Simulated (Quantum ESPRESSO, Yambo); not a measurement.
# A GW chain in Yambo: CaF2 (Fluorite), part 2 of 3

How does a plane-wave GW calculation on CaF2 (Fluorite) run from the first input to the gap?

Quantum ESPRESSO 7.5 and Yambo 5.3.0; PBE and many-body steps on it, plane waves. Known limits of the many-body steps: not at the basis limit; coarse k mesh.

So far. Step 2 (Ground state): The gap is indirect, with the least direct gap 0.25 eV higher. Step 3 (Bands along the symmetry lines): The gap is 7.332 eV, as in the run before at this level.

## Step 4: Empty states on the mesh, 4×4×4 mesh, 104 bands

Level of this step: DFT, PBE, plane waves, norm-conserving pseudopotentials (Quantum ESPRESSO).

The sums over transitions need many empty states on a uniform mesh; this step solves for them.

File pw.in:

```
&control
  calculation = 'nscf'
  prefix = 'x'
  outdir = 'o'
  pseudo_dir = 'pseudo'
/
&system
  ibrav = 0
  nat = 3
  ntyp = 2
  ecutwfc = 72.0
  nbnd = 104
  force_symmorphic = .true.
/
&electrons
  conv_thr = 1e-9
  electron_maxstep = 80
  diago_full_acc = .true.
  diago_thr_init = 5e-6
/
ATOMIC_SPECIES
  Ca 40.078 Ca.upf
  F 18.998 F.upf
CELL_PARAMETERS angstrom
  0.0000000000 2.7310000000 2.7310000000
  2.7310000000 0.0000000000 2.7310000000
  2.7310000000 2.7310000000 -0.0000000000
ATOMIC_POSITIONS crystal
  Ca 0.0000000000 0.0000000000 0.0000000000
  F 0.2500000000 0.2500000000 0.2500000000
  F 0.7500000000 0.7500000000 0.7500000000
K_POINTS automatic
  4 4 4 0 0 0
```

Launch:

```sh
> OMP_NUM_THREADS=1 mpirun -n 4 pw.x -nk 4 -in pw.in > pw.out
```

The program printed:

```text
[banner, memory and clock lines left out]
Program PWSCF v.7.5 starts

     Atomic positions and unit cell read from directory:
     o/x.save/

     Message from routine setup:
     using ibrav=0 with symmetry is DISCOURAGED, use correct ibrav instead

     G-vector sticks info

     bravais-lattice index     =            0
     lattice parameter (alat)  =       7.2985  a.u.
     unit-cell volume          =     274.9107 (a.u.)^3
     number of atoms/cell      =            3
     number of atomic types    =            2
     number of electrons       =        24.00
     number of Kohn-Sham states=          104
     kinetic-energy cutoff     =      72.0000  Ry
     charge density cutoff     =     288.0000  Ry
     Exchange-correlation= PBE
                           (   1   4   3   4   0   0   0)

     celldm(1)=   7.298533  celldm(2)=   0.000000  celldm(3)=   0.000000
     celldm(4)=   0.000000  celldm(5)=   0.000000  celldm(6)=   0.000000

     crystal axes: (cart. coord. in units of alat)
               a(1) = (   0.000000   0.707107   0.707107 )
               a(2) = (   0.707107   0.000000   0.707107 )
               a(3) = (   0.707107   0.707107  -0.000000 )

     reciprocal axes: (cart. coord. in units 2 pi/alat)
               b(1) = ( -0.707107  0.707107  0.707107 )
               b(2) = (  0.707107 -0.707107  0.707107 )
               b(3) = (  0.707107  0.707107 -0.707107 )
     Pseudo is Norm-conserving + core correction, Zval = 10.0
     Generated using ONCVPSP code by D. R. Hamann
     Using radial grid of 1766 points,  6 beta functions with:
     Pseudo is Norm-conserving + core correction, Zval =  7.0
     Generated using ONCVPSP code by D. R. Hamann
     Using radial grid of  832 points,  5 beta functions with:
     Ca               10.00    40.07800     Ca( 1.00)
     F                 7.00    18.99800     F ( 1.00)

     48 Sym. Ops., with inversion, found

   Cartesian axes

     site n.     atom                  positions (alat units)
         1        Ca     tau(   1) = (   0.0000000   0.0000000   0.0000000  )
         2        F      tau(   2) = (   0.3535534   0.3535534   0.3535534  )
         3        F      tau(   3) = (   1.0606602   1.0606602   1.0606602  )

     number of k points=     8
                       cart. coord. in units 2pi/alat
        k(    1) = (   0.0000000   0.0000000   0.0000000), wk =   0.0312500
        k(    2) = (   0.1767767   0.1767767  -0.1767767), wk =   0.2500000
        k(    3) = (  -0.3535534  -0.3535534   0.3535534), wk =   0.1250000
[...]
k(    7) = (  -0.7071068   0.0000000   0.0000000), wk =   0.0937500
        k(    8) = (  -0.7071068   0.3535534   0.0000000), wk =   0.1875000

     Dense  grid:    22659 G-vectors     FFT dimensions: (  40,  40,  40)

     The potential is recalculated from file :
     o/x.save/charge-density

     Starting wfcs are   13 randomized atomic wfcs +   91 random wfcs

     Band Structure Calculation

     End of band structure calculation

          k = 0.0000 0.0000 0.0000 (  2741 PWs)   bands (ev):

   -32.6355 -16.4595 -15.6891 -13.5664 -13.5664 -13.5664   1.3055   1.3055
     1.3055   3.1429   3.1429   3.1429  10.7279  12.5857  12.5857  14.6273
    14.6273  14.6273  20.3814  20.3814  20.3814  26.2920  27.0395  27.0395
[...]
k = 0.1768 0.1768-0.1768 (  2842 PWs)   bands (ev):

[...]
k =-0.3536-0.3536 0.3536 (  2824 PWs)   bands (ev):

[...]
85.7881  86.8158  88.2288  90.0610  91.8590  91.8590  92.7386  92.7386
    93.1753  94.8109  96.0335  96.0335  96.4928  97.6244  97.6244  98.2616

          k = 0.3536 0.0000 0.0000 (  2858 PWs)   bands (ev):

     [... further k-points ...]

     highest occupied, lowest unoccupied level (ev):     3.3957   10.7279

     XML data file, pseudopotentials, collected wavefunctions
```

It took 6.3 s on 4 MPI ranks of Arm Neoverse V1, shared host; peak memory 0.29 GiB; 25 s of CPU time.

Numbers from this step:

```
gap                                                           : 7.332 eV
k of the valence top                                          : 0, -0.5, -0.5
k of the conduction bottom                                    : 0, 0, 0
least direct gap                                              : 7.585 eV
k points computed                                             : 8
lowest point of the top converged band, above the valence top : 93.0746 eV
```

On this mesh the gap is 7.332 eV.

## Step 5: Conversion and set-up

This step: Yambo 5.3.0; conversion and set-up on PBE, plane waves, norm-conserving pseudopotentials.

The states are converted to the many-body program's format and the q mesh is built.

Launch:

```sh
> (cd o/x.save; p2y > p2y.log; mv SAVE ../..); yambo > setup.log
```

The program printed:

```text
 Yambo, version 5.3.0

 [02] CORE Variables Setup
 =========================

  [02.01] Unit cells
  ==================

  Cell kind             :  FCC
  Atoms in the cell     :  Ca  F
  number of Ca atoms    :  1
  number of F  atoms    :  2

  List of atomic masses
  Mass of Ca    :  40.07800
  Mass of F     :  18.99800

  List of atomic coordinates    : [cc]
  Ca1       :  0.000000  0.000000  0.000000  order 1
  F1       :  2.580421  2.580421  2.580421  order 2
  F2       :  7.741263  7.741263  7.741263  order 3

  Alat factors          :  5.160842  5.160842  5.160842 [a.u.]
  Direct lattice volume :  274.9107 [a.u.]
  Direct lattice vectors:  A[ 1 ]  A[ 2 ]  A[ 3 ]
   A[ 1 ]:  0.000000  1.000000  1.000000  [iru]
   0.000000  5.160842  5.160842  [cc]
   A[ 2 ]:  1.000000  0.000000  1.000000  [iru]
   5.160842  0.000000  5.160842  [cc]
   A[ 3 ]:  1.000000  1.000000 -0.000000  [iru]
   5.160842  5.160842 -0.000000  [cc]

  Recip. lattice volume :  0.902294 [a.u.]
  Recip. lattice vectors:  B[ 1 ]  B[ 2 ]  B[ 3 ]
   B[ 1 ]: -0.500000  0.500000  0.500000  [iku]
  -0.608736  0.608736  0.608736  [cc]
   B[ 2 ]:  0.500000 -0.500000  0.500000  [iku]
   0.608736 -0.608736  0.608736  [cc]
   B[ 3 ]:  0.500000  0.500000 -0.500000  [iku]
   0.608736  0.608736 -0.608736  [cc]

  [02.02] Symmetries
  ==================

  Inversion symmetry    : yes
  Spatial inversion     : yes
  Inversion index       :  25
  K-space Time-reversal : no
  Magnetic symmetries   : no
  Group table correct   : yes
  Symmetries units      :  [cc]

   [S  1]:   1.0000     -0.23930E-16 -0.23930E-16 -0.23930E-16   1.0000      0.23930E-16  0.23930E-16  0.23930E-16   1.0000
   [S  2]:  -1.0000      0.23930E-16 -0.23930E-16  0.23930E-16  -1.0000      0.23930E-16 -0.23930E-16 -0.23930E-16   1.0000
   [S  3]:  -1.0000     -0.23930E-16  0.23930E-16  0.23930E-16   1.0000     -0.23930E-16 -0.23930E-16  0.23930E-16  -1.0000
[...]
[... 36 further rows ...]
   [S 47]: -0.23930E-16   1.0000      0.23930E-16  0.23930E-16 -0.23930E-16  -1.0000       1.0000      0.23930E-16 -0.23930E-16
   [S 48]: -0.23930E-16  -1.0000     -0.23930E-16  0.23930E-16  0.23930E-16   1.0000       1.0000     -0.23930E-16  0.23930E-16

  [02.03] Reciprocal space
  ========================

  nG shells         :  261
  nG charge         :  22659
  nG WFs            :   3507
  nC WFs            :  2874
  G-vecs. in first 26 shells:  [ Number ]
     1    9   15   27   51   59   65   89  113
    137   169   181   229   259   283   307   331   339
    387   411   459   531   537   561   609   645
  ...
  Shell energy in first 26 shells:  [ mHa ]
    0.00000      555.840      741.120      1482.24      2038.08      2223.36      2964.48      3520.32      3705.60
    4446.72      5002.56      5928.96      6484.80      6670.08      7411.20      7967.04      8152.32      8893.44
[...]
Grid dimensions      :   4   4   4
  K lattice UC volume  :  0.014098 [a.u.]

  IBZ K-points                                      :   8
  BZ  K-points                                      :   64

  K/Q-points units:
  rlu = crystal or reduced units; cc = cartesian coordinates; iku = interal k-units

  K [1]          [rlu]:  0.000000  0.000000  0.000000
         WF components:  2741
  K [2]          [rlu]: -0.38471E-18 -0.38471E-18  0.25000
         WF components:  2842
  K [3]          [rlu]:  0.76942E-18  0.76942E-18 -0.50000
         WF components:  2824
  K [4]          [rlu]:  0.17148E-17  0.25000      0.25000
         WF components:  2858
  K [5]          [rlu]:  0.11541E-17  0.25000     -0.50000
         WF components:  2843
  [... 2 further k-points ...]
  K [8]          [rlu]:  0.250000 -0.500000 -0.250000
         WF components:  2832

  [02.05] Energies & Occupations
  ==============================

  [X] === General ===
  [X] Electronic Temperature                        :  0.000000  0.000000 [eV K]
  [X] Bosonic    Temperature                        :  0.000000  0.000000 [eV K]
  [X] Finite Temperature mode                       : no
  [X] El. density                                   :  0.58914E+24 [cm-3]
  [X] Fermi Level                                   :  3.395697 [eV]

  [X] === Gaps and Widths ===
  [X] Conduction Band Min                           :  7.332238 [eV]
  [X] Valence Band Max                              :  0.000000 [eV]
  [X] Filled Bands                                  :  12
  [X] Empty Bands                                   :   13  104
  [X] Direct Gap                                    :  7.584991 [eV]
  [X] Direct Gap localized at k                     :  1
  [X] Indirect Gap                                  :  7.332238 [eV]
  [X] Indirect Gap between kpts                     :   7   1
  [X] Last valence band width                       :  0.829785 [eV]
  [X] 1st conduction band width                     :  2.070350 [eV]

  E @ K [1]:  [eV]
  -36.03117 -19.85520 -19.08481 -16.96212 -16.96212 -16.96212  -2.09024  -2.09024
[...]
occ @ K [1]
[...]
E @ K [2]:  [eV]
[...]
occ @ K [2]
[...]
E @ K [3]:  [eV]
[...]
occ @ K [3]
[...]
E @ K [4]:  [eV]
[...]
occ @ K [4]
[...]
E @ K [5]:  [eV]
[...]
occ @ K [5]
[...]
[... 2 further k-points ...]
  E @ K [8]:  [eV]
[...]
occ @ K [8]
[...]
2.000000  2.000000  2.000000  2.000000  0.000000  0.000000  0.000000  0.000000
   0.000000  0.000000  0.000000  0.000000  0.000000  0.000000  0.000000  0.000000

 [03] Transferred momenta grid and indexing
 ==========================================

 IBZ Q-points                                      :   8
 BZ  Q-points                                      :   64

 K/Q-points units:
 rlu = crystal or reduced units; cc = cartesian coordinates; iku = interal k-units

 Q [1]          [rlu]:  0.000000  0.000000  0.000000
 Q [2]          [rlu]:  0.45732E-17  0.45732E-17  0.25000
 Q [3]          [rlu]: -0.91463E-17 -0.91463E-17 -0.50000
[...]
Q [7]          [rlu]: -0.34296E-17 -0.50000     -0.50000
 Q [8]          [rlu]:  0.250000 -0.500000 -0.250000

  [03.01] X indexes
  =================

   [03.01.01] Sigma indexes
   ========================

 [06] Game Over & Game summary
```

[end of part 2 of 3]

[Paths, hosts, dates, memory and timing lines, banners, echoed tables and standing remarks are left out of the program output.]

[Logs are printed without paths, hosts, clocks, repeated set-up lines and the standing remarks that a program may print on its own settings, such as how far it seeks lower states.]

[Runs of the session that timed out or met a known fault of the program may be left out.]

[Hosts, paths, dates, database ids (printed as entryN), source tags and the programs' standing remarks are cut or masked in the printed files.]
